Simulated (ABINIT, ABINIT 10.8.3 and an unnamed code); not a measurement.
# Do two plane-wave codes agree on CaF2 (Fluorite)?

Aim: repeat a many-body step on CaF2 (Fluorite) in a second program.

Main program and level: ABINIT 10.8.3 and the unnamed code; PBE and many-body steps on it, plane waves.

## (1) Starting point

The structure is cubic, space group Fm-3m (No. 225). Conventional cell: a = 5.462 Å, b = 5.462 Å, c = 5.462 Å, α = 90.00°, β = 90.00°, γ = 90.00°. Ca has 8 F at 2.37 Å nearest. Nearest to F lie 4 Ca at 2.37 Å. Farther neighbours and most contacts between anions are not listed.

The cell and positions come from the Crystallography Open Database and are kept as given unless a step says otherwise.

## (2) Empty states on the mesh, 6×6×6 mesh, 385 bands

This step: ABINIT 10.8.3; DFT, PBE, plane waves, norm-conserving pseudopotentials.

The sums over transitions need many empty states on a uniform mesh; this step solves for them.

File run.abi:

```
acell 3*1.0 Angstrom
rprim 
  -0.000000000000 2.731000000000 2.731000000000
  2.731000000000 0.000000000000 2.731000000000
  2.731000000000 2.731000000000 -0.000000000000
ntypat 2
znucl 20 9
natom 3
typat 1 2 2
xred 
  0.000000000000 0.000000000000 0.000000000000
  0.250000000000 0.250000000000 0.250000000000
  0.750000000000 0.750000000000 0.750000000000
pp_dirpath "pseudos"
pseudos "Ca.upf, F.upf"
ecut 36
ngkpt 6 6 6
nshiftk 1
shiftk 0 0 0
kptopt 1
chksymbreak 0
irdden 1
istwfk *1
nband 385
prtvol 0
optdriver 6
gwr_task "HDIAGO"
paral_kgb 0
occopt 1
indata_prefix "in"
outdata_prefix "out"
tmpdata_prefix "tmp"
```

Started as:

```
$ OMP_NUM_THREADS=1 mpirun -n 4 abinit run.abi > log
```

Output:

```text
.Version 10.8.3 of ABINIT. v10.8.2 released Aug 2026.

 Symmetries : space group Fm -3 m (#225); Bravais cF (face-center cubic)
[... echo of the input left out ...]
== DATASET  1 ==================================================================
-   mpi_nproc: 4, omp_nthreads: 1 (-1 if OMP is not activated)

--- !DatasetInfo
iteration_state: {dtset: 1, }
dimensions: {natom: 3, nkpt: 16, mband: 385, nsppol: 1, nspinor: 1, nspden: 1, mpw: 2874, }
cutoff_energies: {ecut:  36.0, pawecutdg:  -1.0, }
[...]
Indirect band gap semiconductor
 Fundamental gap:     7.332 (eV)
   VBM:     1.210 (eV) at k: [ 5.0000E-01,  5.0000E-01,  0.0000E+00]
   CBM:     8.542 (eV) at k: [ 0.0000E+00,  0.0000E+00,  0.0000E+00]
 Direct gap:         7.585 (eV) at k: [ 0.0000E+00,  0.0000E+00,  0.0000E+00]

== END DATASET(S) ==============================================================
================================================================================

 -outvars: echo values of variables after computation  --------
           etotal      0.0000000000E+00
            nband         385
             nkpt          16
          spgroup         225
 [... the other variables as echoed above ...]

 Calculation completed.
```

Run time: 2 min. Hardware: 4 MPI ranks of Intel Xeon Platinum 8259CL at 2.50GHz (Skylake/Cascade Lake), shared host; peak memory 2 GiB; 8.1 min of CPU time.

Numbers from this step:

```
gap                                                           : 7.332 eV
k of the valence top                                          : 0.5, 0.5, 0
k of the conduction bottom                                    : 0, 0, 0
least direct gap                                              : 7.585 eV
k points computed                                             : 16
lowest point of the top converged band, above the valence top : 240.7299 eV
```

On this mesh the gap is 7.332 eV.

The density comes from a self-consistent run that is not shown.

## (3) Screening, 6×6×6 mesh, 161 bands, screening to 212.2 eV

The RPA dielectric matrix is built and inverted for each q.

This step: RPA screening on PBE, plane waves, norm-conserving pseudopotentials.

run.abi: that of step 2 with these lines changed.

```diff
@@ -21,10 +21,11 @@
 chksymbreak 0
-irdden 1
 istwfk *1
-nband 385
-prtvol 0
-optdriver 6
-gwr_task "HDIAGO"
-paral_kgb 0
 occopt 1
+irdwfk 1
+optdriver 3
+nband 161
+ecuteps 7.8
+inclvkb 2
+awtr 1
+symchi 1
 indata_prefix "in"
```

Output:

```text
.Version 10.8.3 of ABINIT. v10.8.2 released Aug 2026.

 Symmetries : space group Fm -3 m (#225); Bravais cF (face-center cubic)
[... echo of the input left out ...]
== DATASET  1 ==================================================================
-   mpi_nproc: 4, omp_nthreads: 1 (-1 if OMP is not activated)

--- !DatasetInfo
iteration_state: {dtset: 1, }
dimensions: {natom: 3, nkpt: 16, mband: 161, nsppol: 1, nspinor: 1, nspden: 1, mpw: 2874, }
cutoff_energies: {ecut:  36.0, pawecutdg:  -1.0, }
electrons: {nelect:   2.40000000E+01, charge:   0.00000000E+00, occopt:   1.00000000E+00, tsmear:   1.00000000E-02, }

 SCREENING: Calculation of the susceptibility and dielectric matrices

 Based on a program developped by R.W. Godby, V. Olevano, G. Onida, and L. Reining.
 Incorporated in ABINIT by V. Olevano, G.-M. Rignanese, and M. Torrent.
.Using double precision arithmetic ; gwpc =  8

[... cell and pseudopotentials left out ...]
--------------------------------------------------------------------------------

 ==== K-mesh for the wavefunctions ====
 Number of points in the irreducible wedge :    16
[... list of points left out ...]
 Together with 48 symmetry operations and time-reversal symmetry
 yields   216 points in the full Brillouin Zone.

 ==== Q-mesh for the screening function ====
 Number of points in the irreducible wedge :    16
[... list of points left out ...]
 Together with 48 symmetry operations and time-reversal symmetry
 yields   216 points in the full Brillouin Zone.

 setmesh: FFT mesh size selected  =    30x   30x   30
          total number of points  =        27000

 vcoul_init : cutoff-mode = AUXILIARY_FUNCTION
 q-points for optical limit:   1
     1)      0.000010    0.000020    0.000030

- screening: taking advantage of time-reversal symmetry
- Maximum band index for partially occupied states nbvw = 12
- Remaining bands to be divided among processors   nbcw = 149
- Number of bands treated by each node ~37

 Number of electrons calculated from density =   24.0000; Expected =   24.0000
 average of density, n =  0.087301
 r_s =    1.3984
 omega_plasma =   28.5013 [eV]

 calculating chi0 at frequencies [eV] :
  1    0.000000E+00    0.000000E+00
  2    0.000000E+00    2.850135E+01

--------------------------------------------------------------------------------
  q-point number  1        q = ( 0.000000, 0.000000, 0.000000) [r.l.u.]
--------------------------------------------------------------------------------
[... chi0 elements left out ...]
 For q-point:  0.000010 0.000020 0.000030
  dielectric constant =   2.1787
  dielectric constant without local fields =   2.3653

  Average fulfillment of the sum rule on Im[epsilon] for q-point    1 :     73.10  [%]
[... wings left out ...]
  q-point number  2        q = ( 0.166667, 0.000000, 0.000000) [r.l.u.]
--------------------------------------------------------------------------------
[... chi0 elements left out ...]
  Average fulfillment of the sum rule on Im[epsilon] for q-point    2 :     82.83  [%]

 [... 14 further q-points ...]
```

It took 11 min on 4 MPI ranks; peak memory 2 GiB; 46 min of CPU time.

This step gave:

- ε∞ with local fields, on this mesh, along the program's q direction: 2.179
- the same without local fields: 2.365
- plasma frequency: 28.50 eV
- plane waves in the screening matrix: 283

Local fields lower ε∞ by 8 %.

## (4) ABINIT, norm-conserving, Godby-Needs plasmon pole

The self-energy is evaluated for the states that the input lists, and the levels follow from it, in one-shot runs by the linearised quasiparticle equation.

This step: G0W0 on PBE, plane waves, norm-conserving pseudopotentials.

run.abi: that of step 3 with these lines changed.

```diff
@@ -24,8 +24,17 @@
 irdwfk 1
-optdriver 3
+optdriver 4
 nband 161
+gwcalctyp 0
+ecutsigx 36
+symsigma 1
+nkptgw 2
+kptgw 
+  0.5000000000 0.5000000000 0.0000000000
+  0.0000000000 0.0000000000 0.0000000000
+bdgw 
+  10 14
+  10 15
 ecuteps 7.8
-inclvkb 2
-awtr 1
-symchi 1
+irdscr 1
+ppmodel 1
 indata_prefix "in"
```

Output:

```text
.Version 10.8.3 of ABINIT. v10.8.2 released Aug 2026.

 Symmetries : space group Fm -3 m (#225); Bravais cF (face-center cubic)
[... echo of the input left out ...]
== DATASET  1 ==================================================================
-   mpi_nproc: 4, omp_nthreads: 1 (-1 if OMP is not activated)

--- !DatasetInfo
iteration_state: {dtset: 1, }
dimensions: {natom: 3, nkpt: 16, mband: 161, nsppol: 1, nspinor: 1, nspden: 1, mpw: 2874, }
cutoff_energies: {ecut:  36.0, pawecutdg:  -1.0, }
electrons: {nelect:   2.40000000E+01, charge:   0.00000000E+00, occopt:   1.00000000E+00, tsmear:   1.00000000E-02, }

 SIGMA: Calculation of the GW corrections

 Based on a program developped by R.W. Godby, V. Olevano, G. Onida, and L. Reining.
 Incorporated in ABINIT by V. Olevano, G.-M. Rignanese, and M. Torrent.
.Using double precision arithmetic ; gwpc =  8

[... cell and pseudopotentials left out ...]
--------------------------------------------------------------------------------

 ==== K-mesh for the wavefunctions ====
 Number of points in the irreducible wedge :    16
[... list of points left out ...]
 Together with 48 symmetry operations and time-reversal symmetry
 yields   216 points in the full Brillouin Zone.

 ==== Q-mesh for screening function ====
 Number of points in the irreducible wedge :    16
[... list of points left out ...]
 Together with 48 symmetry operations and time-reversal symmetry
 yields   216 points in the full Brillouin Zone.

 vcoul_init : cutoff-mode = AUXILIARY_FUNCTION
 q-points for optical limit:   1
     1)      0.000010    0.000020    0.000030
 setmesh: FFT mesh size selected  =    40x   40x   40
          total number of points  =        64000

 Number of electrons calculated from density =   24.0000; Expected =   24.0000
 average of density, n =  0.087301
 r_s =    1.3984
 omega_plasma =   28.5013 [eV]

 === KS Band Gaps ===
  >>>> For spin  1
   Minimum direct gap =   7.5850 [eV], located at k-point      :   0.0000  0.0000  0.0000
   Fundamental gap    =   7.3322 [eV], Top of valence bands at :   0.5000  0.5000  0.0000
                                       Bottom of conduction at :   0.0000  0.0000  0.0000
 SIGMA fundamental parameters:
 PLASMON POLE MODEL  1
 number of plane-waves for SigmaX                 2741
 number of plane-waves for SigmaC and W            283
 number of plane-waves for wavefunctions          2741
 number of bands                                   161
 number of independent spin polarizations            1
 number of spinorial components                      1
 number of k-points in IBZ                          16
 number of q-points in IBZ                          16
 number of symmetry operations                      48
 number of k-points in BZ                          216
 number of q-points in BZ                          216
 number of frequencies for dSigma/dE                 9
 frequency step for dSigma/dE [eV]                0.25
 number of omega for Sigma on real axis              0
 max omega for Sigma on real axis  [eV]           0.00
 zcut for avoiding poles [eV]                     0.10

 EPSILON^-1 parameters (SCR file):
 dimension of the eps^-1 matrix on file            283
 dimension of the eps^-1 matrix used               283
 number of plane-waves for wavefunctions          2741
 number of bands                                   161
 number of q-points in IBZ                          16
 number of frequencies                               2
 number of real frequencies                          1
 number of imag frequencies                          1

 matrix elements of self-energy operator (all in [eV])

 Perturbative Calculation

--- !SelfEnergy_ee
iteration_state: {dtset: 1, }
kpoint     : [   0.500,    0.500,    0.000, ]
spin       : 1
KS_gap     :    8.145
QP_gap     :   12.500
Delta_QP_KS:    4.355
data: !SigmaeeData |
     Band     E0 <VxcDFT>   SigX SigC(E0)      Z dSigC/dE  Sig(E)    E-E0       E
       10   0.851 -22.573 -30.137   4.902   0.814  -0.229 -24.739  -2.166  -1.315
       11   0.851 -22.573 -30.137   4.902   0.814  -0.229 -24.739  -2.166  -1.315
       12   1.210 -23.182 -30.767   4.986   0.813  -0.230 -25.296  -2.113  -0.904
       13   9.354 -13.312  -7.386  -3.368   0.876  -0.141 -11.070   2.242  11.596
       14  10.751 -15.901  -8.408  -3.998   0.872  -0.147 -12.853   3.048  13.799

--- !SelfEnergy_ee
iteration_state: {dtset: 1, }
kpoint     : [   0.000,    0.000,    0.000, ]
spin       : 1
KS_gap     :    7.585
QP_gap     :   10.662
Delta_QP_KS:    3.077
data: !SigmaeeData |
     Band     E0 <VxcDFT>   SigX SigC(E0)      Z dSigC/dE  Sig(E)    E-E0       E
       10   0.957 -22.744 -30.353   4.929   0.814  -0.229 -24.925  -2.181  -1.224
       11   0.957 -22.744 -30.353   4.929   0.814  -0.229 -24.925  -2.181  -1.224
       12   0.957 -22.744 -30.353   4.929   0.814  -0.229 -24.925  -2.181  -1.224
       13   8.542  -9.286  -5.120  -3.159   0.890  -0.124  -8.390   0.896   9.437
       14  10.399 -14.763  -7.265  -4.049   0.874  -0.144 -11.748   3.015  13.415
       15  10.399 -14.763  -7.265  -4.049   0.874  -0.144 -11.748   3.015  13.415

== END DATASET(S) ==============================================================
================================================================================

 -outvars: echo values of variables after computation  --------
           etotal      0.0000000000E+00
            nband         161
             nkpt          16
          spgroup         225
 [... the other variables as echoed above ...]

 Calculation completed.
```

The job ended after 75 s (4 MPI ranks; peak memory 2 GiB; 5 min of CPU time).

Numbers from this step:

```
G0W0 gap on the points computed              : 10.34 eV
starting gap on the mesh                     : 7.332 eV
k of the valence top                         : 0.5, 0.5, 0
k of the conduction bottom                   : 0, 0, 0
Z at the valence top                         : 0.813
Z at the conduction bottom                   : 0.89
least direct G0W0 gap on the computed points : 10.66 eV
```

The gap on the mesh goes from 7.33 eV to 10.34 eV, a correction of +3.01 eV.

## (5) Screening, 6×6×6 mesh, 161 bands, screening to 212.2 eV

This step: RPA screening on PBE, plane waves, norm-conserving pseudopotentials.

run.abi: that of step 4 with these lines changed.

```diff
@@ -24,17 +24,14 @@
 irdwfk 1
-optdriver 4
+optdriver 3
 nband 161
-gwcalctyp 0
-ecutsigx 36
-symsigma 1
-nkptgw 2
-kptgw 
-  0.5000000000 0.5000000000 0.0000000000
-  0.0000000000 0.0000000000 0.0000000000
-bdgw 
-  10 14
-  10 15
 ecuteps 7.8
-irdscr 1
-ppmodel 1
+inclvkb 2
+awtr 1
+symchi 1
+gwcalctyp 2
+nfreqre 16
+freqremax 40 eV
+nfreqim 8
+spmeth 1
+nomegasf 120
 indata_prefix "in"
```

Output:

```text
.Version 10.8.3 of ABINIT. v10.8.2 released Aug 2026.

 Symmetries : space group Fm -3 m (#225); Bravais cF (face-center cubic)
[... echo of the input left out ...]
== DATASET  1 ==================================================================
-   mpi_nproc: 4, omp_nthreads: 1 (-1 if OMP is not activated)

--- !DatasetInfo
iteration_state: {dtset: 1, }
dimensions: {natom: 3, nkpt: 16, mband: 161, nsppol: 1, nspinor: 1, nspden: 1, mpw: 2874, }
cutoff_energies: {ecut:  36.0, pawecutdg:  -1.0, }
electrons: {nelect:   2.40000000E+01, charge:   0.00000000E+00, occopt:   1.00000000E+00, tsmear:   1.00000000E-02, }

 SCREENING: Calculation of the susceptibility and dielectric matrices

 Based on a program developped by R.W. Godby, V. Olevano, G. Onida, and L. Reining.
 Incorporated in ABINIT by V. Olevano, G.-M. Rignanese, and M. Torrent.
.Using double precision arithmetic ; gwpc =  8

[... cell and pseudopotentials left out ...]
--------------------------------------------------------------------------------

 ==== K-mesh for the wavefunctions ====
 Number of points in the irreducible wedge :    16
[... list of points left out ...]
 Together with 48 symmetry operations and time-reversal symmetry
 yields   216 points in the full Brillouin Zone.

 ==== Q-mesh for the screening function ====
 Number of points in the irreducible wedge :    16
[... list of points left out ...]
 Together with 48 symmetry operations and time-reversal symmetry
 yields   216 points in the full Brillouin Zone.

 setmesh: FFT mesh size selected  =    30x   30x   30
          total number of points  =        27000

 vcoul_init : cutoff-mode = AUXILIARY_FUNCTION
 q-points for optical limit:   1
     1)      0.000010    0.000020    0.000030

- screening: taking advantage of time-reversal symmetry
- Maximum band index for partially occupied states nbvw = 12
- Remaining bands to be divided among processors   nbcw = 149
- Number of bands treated by each node ~37

 Number of electrons calculated from density =   24.0000; Expected =   24.0000
 average of density, n =  0.087301
 r_s =    1.3984
 omega_plasma =   28.5013 [eV]

 calculating chi0 at frequencies [eV] :
  1    0.000000E+00    0.000000E+00
  2    2.666667E+00    0.000000E+00
  3    5.333333E+00    0.000000E+00
[...]
23    0.000000E+00    7.258797E+01
 24    0.000000E+00    1.022046E+02

--------------------------------------------------------------------------------
  q-point number  1        q = ( 0.000000, 0.000000, 0.000000) [r.l.u.]
--------------------------------------------------------------------------------
[... chi0 elements left out ...]
  [... further frequencies ...]

 No. of calculated frequencies >  15, stop printing
 For q-point:  0.000010 0.000020 0.000030
  dielectric constant =   2.1835
  dielectric constant without local fields =   2.3707

  Average fulfillment of the sum rule on Im[epsilon] for q-point    1 :     73.10  [%]
[... wings left out ...]
  q-point number  2        q = ( 0.166667, 0.000000, 0.000000) [r.l.u.]
--------------------------------------------------------------------------------
[... chi0 elements left out ...]
  [... further frequencies ...]

 No. of calculated frequencies >  15, stop printing
  Average fulfillment of the sum rule on Im[epsilon] for q-point    2 :     82.83  [%]

 [... 14 further q-points ...]
```

The job ended after 29 min (4 MPI ranks; peak memory 2.3 GiB).

Numbers from this step:

* ε∞ with local fields, on this mesh, along the program's q direction: 2.183
* the same without local fields: 2.371
* plasma frequency: 28.50 eV
* plane waves in the screening matrix: 283

(Continued in part 2 of 2.)

[Paths, hosts, dates, memory and timing lines, banners, echoed tables and standing remarks are left out of the program output.]

[Logs are printed without paths, hosts, clocks, repeated set-up lines and the standing remarks that a program may print on its own settings, such as how far it seeks lower states.]

[Runs of the session that timed out or met a known fault of the program may be left out.]

[Hosts, paths, dates, database ids (printed as entryN), source tags and the programs' standing remarks are cut or masked in the printed files.]

[G0W0 gaps are taken among the corrected bands and points alone; a level outside them can change the order at an edge.]

[Where the unnamed code stands beside ABINIT at settings called matched, ABINIT's density can come from a denser mesh and the files from another edition; pairs whose starting gaps differed by over 0.03 eV were left out, so agreement reads better than it is.]
